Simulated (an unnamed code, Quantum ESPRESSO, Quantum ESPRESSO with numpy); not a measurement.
# AlP: band edges in two programs, part 3 of 6

Wanted: the same band-edge quantities of AlP from two programs at one cell.

Quantum ESPRESSO 7.5 and the unnamed code; DFT LDA, scalar-relativistic, plane waves, PseudoDojo norm-conserving pseudopotentials.

So far, gap (eV): step 4 (effective masses, Quantum ESPRESSO) 1.79.

## (5) Transport from the interpolated bands, Quantum ESPRESSO

The bands are interpolated by star functions and summed on a fine mesh. With rigid bands and one relaxation time τ, the Seebeck coefficient is free of τ and the conductivities scale with it.

This step: DFT LDA, scalar-relativistic, plane waves, PseudoDojo norm-conserving pseudopotentials (Quantum ESPRESSO with numpy post-processing).

This step gave:

| Item | Value |
| --- | --- |
| hole density-of-states mass at 300 K | 1.59 m_e, all valleys |
| electron density-of-states mass at 300 K | 1.23 m_e, all valleys; rough where light |
| gap used | 1.789 eV |

Mean of the diagonal. Table of Seebeck coefficient by n-type doping:

```
n-type doping (cm^-3)  300 K (μV/K)  600 K (μV/K)  900 K (μV/K)
               1.0e17          -724          -846          -911
               1.0e18          -526          -647          -713
               3.0e18          -432          -553          -618
               1.0e19          -330          -450          -515
               3.0e19          -241          -358          -421
               1.0e20          -158          -261          -321
               3.0e20          -109          -183          -233
               1.0e21         -59.8          -108          -147
```

Mean of the diagonal. Table of Seebeck coefficient by p-type doping:

```
p-type doping (cm^-3)  300 K (μV/K)  600 K (μV/K)  900 K (μV/K)
               1.0e17           746           849           906
               1.0e18           548           650           712
               3.0e18           454           556           617
               1.0e19           351           453           514
               3.0e19           260           360           420
               1.0e20           168           261           319
               3.0e20           103           180           231
               1.0e21          58.4           107           145
```

Settings: bands on 18×18×10 points, 1430 star functions (5 a point), sums on 108×108×55; no shift of the gap.

The thermal density-of-states mass of electrons, 1.2 mₑ, differs from 1.1 mₑ from the curvature and the valley count: higher valleys or non-parabolic bands add states within kT.

## (6) Deformation potentials, Quantum ESPRESSO

Levels of different cells share no zero. Differences between bands need none; single edges are taken against the potential at the nuclei.

Numbers from this step:

| Property | Result |
| --- | --- |
| modulus for uniform scaling (Voigt) | 89.8 GPa |
| conduction volume potential | 2.36 eV, from the electrostatic potential at the nuclei |
| valence volume potential | 1.413 eV, from the electrostatic potential at the nuclei |
| longitudinal constants | 158.4, 158.4, 178.6 GPa, along x, y and z of the run's Cartesian frame, ions relaxed |
| effective acoustic potentials | 6.35, 3.59 eV, electrons and holes, as the scattering model takes them: the volume part, with a shear part where a uniaxial potential or b and d were obtained; below cubic symmetry the r.m.s. over the strain directions that were run, each counted once |
| bulk modulus | 89.8 GPa |
| volume deformation potential of the gap | 0.947 eV, dE_gap/dlnV |
| pressure coefficient of the gap | -10.4 meV/GPa |

Central differences at +-0.01; hydro per unit volume strain; mean over a degenerate set; potential at the nuclei: smooth potential under a Gaussian of 0.2 Å, mean over atoms; neither reference gives absolute potentials. Deformation, by row:

```
strain        band          point  kx (Å⁻¹)  ky (Å⁻¹)  kz (Å⁻¹)  dE/d(strain), from the electrostatic potential at the nuclei (eV)  the same from the deepest semicore band (eV)  lowest branch less the mean (eV)  highest branch less the mean (eV)
 hydro  conduction              M     -0.82     0.474         0                                                               2.36                                             -                                 -                                  -
 hydro  conduction  (0,-0.5,0.37)     -0.82     0.474     -0.37                                                              1.162                                             -                                 -                                  -
 hydro  conduction              K     0.547    -0.947         0                                                              4.032                                             -                                 -                                  -
 hydro     valence              Γ         0         0         0                                                              1.413                                             -                                 0                                  0
    xx  conduction              M     -0.82     0.474         0                                                              3.571                                             -                                 -                                  -
    xx  conduction              M         0    -0.947         0                                                             -7.498                                             -                                 -                                  -
    xx  conduction  (0,-0.5,0.37)     -0.82     0.474     -0.37                                                              3.873                                             -                                 -                                  -
    xx  conduction  (0,-0.5,0.37)         0    -0.947     -0.37                                                              0.301                                             -                                 -                                  -
    xx  conduction              K     0.547    -0.947         0                                                              5.545                                             -                                 -                                  -
    xx     valence              Γ         0         0         0                                                              0.142                                             -                            -3.214                              3.214
    zz  conduction              M     -0.82     0.474         0                                                              7.302                                             -                                 -                                  -
    zz  conduction  (0,-0.5,0.37)     -0.82     0.474     -0.37                                                             -1.861                                             -                                 -                                  -
    zz  conduction              K     0.547    -0.947         0                                                              1.044                                             -                                 -                                  -
    zz     valence              Γ         0         0         0                                                              3.925                                             -                                 0                                  0
```

One per cent more volume, by uniform scaling, moves the gap of 1.79 eV by +9 meV.

(Part 3 of 6 ends here.)

[Launcher and loader lines and one remark on files are left out of these logs.]

[Logs are printed without paths, hosts, clocks, repeated set-up lines and the standing remarks that a program may print on its own settings, such as how far it seeks lower states.]

[Hosts, paths, dates, database ids (printed as entryN), source tags and the programs' standing remarks are cut or masked in the printed files.]
